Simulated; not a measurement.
# V_Br (site 2) in SrBr2 (Pnma), charge −1, part 2 of 3

How does the lattice of SrBr2 (Pnma) respond to V_Br (site 2) at charge −1, and which states lie at the filling edge? The model is a cell of 72 host atoms with 1 Br taken out.

Plane-wave PAW DFT, PBEsol; relaxation and single points of a defect supercell at fixed charge in a uniform background.

So far: Starting point; Relaxation, PBEsol.

### Step 3. Single point

Level of this step: plane-wave PAW DFT, PBEsol; single point of a charged defect supercell on the structure relaxed with PBEsol; PAW set soft_1.

Defect states can disperse in a cell of this size, so the energy is taken again at a 2×2×2 shifted mesh, on the relaxed structure. This run also reports how far each state near the gap is spread.

The sampling is now a 2×2×2 shifted mesh.

qm1.point/input.yaml reads:

```yaml
crystal:
  checkpoint: "../qm1.relax.run"
  host: checkpoint
total_charge: -1
basis:
  ecutwfc: 420
  xc_grid: 2
hamiltonian:
  xc: pbesol
  pseudopotentials: { kind: paw, paw: { folder: soft_1 }, xc_functional: pbe }
kpoints:
  mp_grid: { grid: [2, 2, 2], shift: [0.5, 0.5, 0.5] }
scf:
  occupations: { method: fermi_dirac, width: 0.01 }
  max_iter: 80
output:
  forces: true
  eigenvalues: true
  charged_corrections:
    epsilon: [3.26, 3.26, 3.29]
    static_epsilon: [6.43, 6.55, 6.35]
    defect_position: [0.390456, 0.583333, 0.308811]
  eigenstates: { localisation: true }
  populations: true
  band_densities: [{ bands: [v1, v1] }, { bands: [c1, c1] }]
  write_density: true
  write_potential: true
  volumetric_format: npy
checkpoint:
  read: "../qm1.relax.run"
  write: "../qm1.point.run"
  compress: false
  write_wavefunctions: false
  write_every: 100000
```

Run with:

```sh
dft run input.yaml --threads 4 --pin off --max-ram 15073MiB --backend cpu --events-out ev --progress --plain --runs-dir out
```

Numbers of over 12 decimals in the logs are rounded to 6 here.

Output:

```text
[...]
crystal.checkpoint: the structure is that of <dir>, a `relax` run, at its step 6: its result, under pbesol at a charge of -1 e; 71 atoms read, 0 with a starting moment; crystal.structure_sha256 for this input is
[...]
Crystal: 71 atoms, lattice volume = 2431.172 Å³
Basis set: ecut = 420 eV, 47533 PW (Γ), exchange–correlation on 160×192×216 points (8 copies of the dense FFT grid, shifted against one another)
Bands: 356, of which v1, the nominal top of the filled ones, is band 285 counted from 1 (284 counted from 0)
Symmetry: 1 space group operations
[...]
k-points: 4 of 8 (time reversal used)
[...]
iter 1 solved again at ethr=6.69e-8 eV; its pass at ethr=3.10e-3 eV (dr2=3.82e-4 eV) is discarded
[...]
SCF iter   4: F=-212571.906142 eV  HF=-212571.906142 eV  |F-HF|=1.81e-8  |Δ(HF+E_count)|=   2.23e-7  Δρ=6.47e-7  dr2=2.37e-8  ethr=1.75e-11  ⟨swp⟩=19.8  Hψ=12274  notcnv=0
SCF 1 converged in 4 iterations: F = -212571.906142 eV  dr2 = 2.37e-8
[...]
SCF converged after 4 iterations
Free energy (F): -212571.906142 eV
[...]
Internal energy: -212571.906142 eV  (E = F + TS)
E sigma→0 (E₀):  -212571.906142 eV
Fermi energy:    7.092764 eV
[...]
--- Forces (eV/Å), atoms counted from 1 ---
  atom   1  Sr     0.00095702     0.00008741     0.00106478
  atom   2  Sr     0.00051574     0.00015056    -0.00042520
  [... 23 atoms left out ...]
  atom  26  Sr     0.00031782     0.00120354     0.00164289
  atom  27  Sr     0.00662991    -0.00169249     0.00507440
  atom  28  Sr    -0.00219932    -0.00032673    -0.00036663
  atom  29  Br     0.00054260    -0.00043871    -0.00270535
  atom  30  Br     0.00183725    -0.00377818    -0.00375852
  [... 4 atoms left out ...]
  atom  35  Br    -0.00100612    -0.00137816    -0.00242224
  [... 11 atoms left out ...]
  atom  47  Br     0.00423197     0.00020383     0.00530553
  [... 2 atoms left out ...]
  atom  50  Sr     0.00266961     0.00339991     0.00566658
  [... 2 atoms left out ...]
  atom  53  Br    -0.00087095    -0.00024148     0.00504194
  atom  54  Br    -0.00069506     0.00241205    -0.00318917
  [... 17 atoms left out ...]
  max |Σ_I F_I| component: 1.15e-4 eV/Å
[...]
F Makov-Payne    = n/a  (the rows are of the electrons' constant alone; dft place-levels tells what screens the charge)
[...]
--- Band table (eV) ---
[...]
[... further k-points left out ...]
--- Löwdin populations: 71 sites ---
  site symbol       q [e]
     0     Sr      8.4124
     1     Sr      8.4131
  [... 23 atoms left out ...]
    25     Sr      8.6230
    26     Sr      8.6199
    27     Sr      8.6223
    28     Br      7.6902
    29     Br      7.6918
  [... 4 atoms left out ...]
    34     Br      7.6970
  [... 11 atoms left out ...]
    46     Br      7.6889
  [... 2 atoms left out ...]
    49     Sr      8.6202
  [... 2 atoms left out ...]
    52     Br      7.6902
    53     Br      7.6919
  [... 17 atoms left out ...]
  spilling = 0.010656 (of n_electrons = 570.000000)
--- Band densities, each state counted as filled ---
  window                                       electrons  max residual (eV)  cut levels
  bands: [v1, v1]                               2.000000             1.5e-9           0
  bands: [c1, c1]                               2.000000             4.3e-4           0
```

The job ended after 4.2 min (4 threads of Arm Neoverse V2, shared host; peak memory 12 GiB; 17 min of CPU time).

Under PBEsol at a 2×2×2 shifted mesh the largest force component on this structure is 0.01 eV/Å.

From eigenstates.tsv, first k-point; energies on the run's zero. The participation number counts the atoms that a state is spread over, of 71; bands count from 0.

| spin | band | energy (eV) | occupation | participation | largest share on | share |
| --- | --- | --- | --- | --- | --- | --- |
| both | 279 | 2.542 | 2.00 | 33.1 | Br59 | 0.06 |
| both | 280 | 2.573 | 2.00 | 26.8 | Br12 | 0.09 |
| both | 281 | 2.585 | 2.00 | 30.1 | Br59 | 0.07 |
| both | 282 | 2.621 | 2.00 | 10.9 | Br33 | 0.26 |
| both | 283 | 2.665 | 2.00 | 21.3 | Br33 | 0.12 |
| both | 284 | 6.572 | 2.00 | 7.4 | Sr50 | 0.19 |
| both | 285 | 7.611 | 0.00 | 62.5 | Sr27 | 0.04 |
| both | 286 | 7.698 | 0.00 | 39.1 | Sr27 | 0.07 |
| both | 287 | 7.752 | 0.00 | 38.4 | Sr26 | 0.09 |
| both | 288 | 7.786 | 0.00 | 49.7 | Sr16 | 0.05 |
| both | 289 | 7.821 | 0.00 | 51.4 | Sr50 | 0.05 |

Under PBEsol at the first k-point of a 2×2×2 shifted mesh, the highest filled state is spread over 7 of 71 atoms, and the lowest empty one, 1.04 eV above it, is spread over 62 of 71 atoms.

Valence electrons by atom (Löwdin), nearest atoms first, with the excess over far atoms of the same element, which can also hold differences between inequivalent host sites (the log counts sites from 0):

| atom | distance from the centre (Å) | electrons | excess |
| --- | --- | --- | --- |
| Sr28 | 2.68 | 8.622 | 0.212 |
| Sr26 | 2.86 | 8.623 | 0.212 |
| Sr50 | 2.91 | 8.620 | 0.210 |
| Sr27 | 2.92 | 8.620 | 0.209 |
| Br47 | 3.83 | 7.689 | 0.007 |
| Br29 | 3.89 | 7.690 | 0.008 |
| Br53 | 3.89 | 7.690 | 0.008 |
| Br35 | 3.92 | 7.697 | 0.015 |

Smooth density of the highest filled band in the ac plane at fractional y = 0.583, through the centre, with atoms of Sr and Br within 0.45 Å of it.

Ten steps, logarithmic in the rise over the least value, from '_' (0.000 Å⁻³) to '@' (0.061 Å⁻³), each cell a mean:
```
__________..____::----======--::..______________________......__
____....__....__..::::::::::....____________________________..__
____________..______......______________________________________
______________________........__________________________________
______________________..________________________________________
______________________......____________________________________
______________________....______________________________________
________________....::::::....__________________________________
______________....::::----::....________________________________
__________________....::--::..__________________________________
__............____..::::::::::..________________________________
..::--====--::____..--======::____________________________......
::--++**##**::--::__..::::::::::::....____________......__::::::
..--++**##******--==++******++++==--::..__..........::--..::::..
__......--****==**%%%%%%%%######**++::::::..--==--::..::::::..__
________..--++##%%@@@@@@@@@@@@%%%%**--**++++####++--::__________
____..::--++##%%@@@@@@@@@@@@@@@@@@%%--****++####++--::__________
____..::==++##%%@@@@@@@@@@@@@@@@@@%%++--++::::--::..____________
____..::==++**##%%@@@@@@@@@@%%%%##**++::__________..::::....____
____..::--==++****############****++--::..________....__....____
______....::----====--------------::....________________......__
__________....____..==++**==::__________________________....____
__________________::====----::__________________________________
__________________..--==++==--....______________________________
```
Columns run along a (11.2 Å), rows up along c (15.4 Å). Atoms in or near the plane, at fractional coordinates: Sr at (0.18, 0.42), Sr at (0.63, 0.32), Br at (0.86, 0.19), Br at (0.89, 0.44), Br at (0.38, 0.05), Sr at (0.17, 0.93), Sr at (0.67, 0.82), Br at (0.39, 0.81), Br at (0.88, 0.69), Br at (0.89, 0.94), Br at (0.38, 0.56).

Smooth density of the lowest empty band in the ac plane at fractional y = 0.583, through the centre, with atoms of Sr and Br within 0.45 Å of it.

Ten steps, logarithmic in the rise over the least value, from '_' (0.08 × 1e-3 Å⁻³) to '@' (4.62 × 1e-3 Å⁻³), each cell a mean:
```
--======++**++==----==++++++====++++++****####**++--++##****++::
====--==####**==::----------====++++****####****====##%%**++++::
++++++==****++======--....__::==++************++====++##**==::--
******########**++==++##**++::::==++++--++****----======--====++
******########**++==##%%******----++==--**####==--==++====++++++
++******######****--==######++..--++++++++**++==------==----==++
++++******######****==::......--++++****####**++==++%%%%##**====
==++******########**++====--====++++******##**++--**%%%%****++--
==++++++********++==--====::..--==++******####**++--++##**++::::
==++++++++++++==----##%%%%##++::--++++**##########**++==--::--==
==============--::++%%%%++####++====++**######%%####**++========
--------==++++======****++++==----==++****########**==--====--::
..--==++##@@@@##++======--::::----==++++********==::++##%%##**..
--==++##@@@@%%##++************++++++++++******++--::**##======__
==++++++**##******################**++++****##**++==--==--::::--
++++++++**##%%%%%%%%%%%%%%%%%%@@%%##==####%%@@%%##**==--::--====
==++++**####%%%%%%%%%%%%@@@@@@@@@@@@****##%%@@%%##**++==========
==++****##%%%%@@@@@@@@@@@@@@@@@@@@@@%%****====++++++============
==++**####%%@@@@@@@@@@@@@@@@@@@@@@%%####**++==----==++++++==----
==++**####%%@@@@@@@@%%%%%%##########******++++--__++##******....
==++****##%%%%%%%%##**++==========++++++++**++++--::**####++..--
++++****######**++--==++==--::::--==++++**********++==========++
++++****##****++--**%%%%--****++==++++****##########**++++++++++
==++****####**++==**%%%%%%##**++++++++****########**==::::....--
```
Columns run along a (11.2 Å), rows up along c (15.4 Å). Atoms in or near the plane, at fractional coordinates: Sr at (0.18, 0.42), Sr at (0.63, 0.32), Br at (0.86, 0.19), Br at (0.89, 0.44), Br at (0.38, 0.05), Sr at (0.17, 0.93), Sr at (0.67, 0.82), Br at (0.39, 0.81), Br at (0.88, 0.69), Br at (0.89, 0.94), Br at (0.38, 0.56).

Electrostatic potential energy in the ac plane at fractional y = 0.583, through the centre, with atoms of Sr and Br within 0.45 Å of it. With pseudopotentials it is smooth inside the atoms' cores, unlike the true potential.

Values in eV, 13 rows by 16 columns, each cell a mean:
```
  5 -11 -53 -43  -1   6   7   9   9   8   8   8   5 -28 -54 -15
  6  -2 -28 -20   2   1  -5   4   7   0 -21 -14   2  -2 -12   2
  9   8   7   7   5 -28 -57 -18   4 -13 -58 -48  -2   7   8   9
  9   9   9   8   8   5   1   6   8   5   2   3   3 -25 -35  -2
  9   9   9   9   8   6   5   8   9   9   9   9   6 -19 -27   0
  9   9   8   8   4 -35 -52  -8   9   9   9   8   8   8   8   9
  8   5  -4  -6   3  -5 -10   5   9   9   9   9   7  -5 -19   0
  6  -4 -57 -63  -9   7   9   9   7   4   3   6   6 -23 -48 -13
  8   5  -3  -4   5   9  10   9   0 -42 -55 -13   5   8   7   9
 10   9   9   9   9  10  10   9   4 -17 -26  -2   4  -5  -1   8
 10  10   9   9   8   8   9   9   9   8   7   8  -6 -52 -40   3
  9   9   9   9   7 -10 -17   3   9   9   9   9   7   3   5   9
  8   6   3   4   3 -32 -45  -4   9  10   9   8   8   6   4   7
```
Columns run along a (11.2 Å; values clipped at the 3rd and 97th percentile), rows up along c (15.4 Å). Atoms in or near the plane, at fractional coordinates: Sr at (0.18, 0.42), Sr at (0.63, 0.32), Br at (0.86, 0.19), Br at (0.89, 0.44), Br at (0.38, 0.05), Sr at (0.17, 0.93), Sr at (0.67, 0.82), Br at (0.39, 0.81), Br at (0.88, 0.69), Br at (0.89, 0.94), Br at (0.38, 0.56).

(Part 2 of 3 ends here.)

[Logs are printed without paths, hosts, clocks, repeated set-up lines and the standing remarks that a program may print on its own settings, such as how far it seeks lower states.]

[Hosts, paths, dates, database ids (printed as entryN), source tags and the programs' standing remarks are cut or masked in the printed files.]

[A defect's name tells the site on which it was built; relaxed atoms can leave that site.]

[For some hosts the program warned that the k-mesh of the response run may be too coarse for force constants and the static dielectric constant; such warnings are not shown here.]
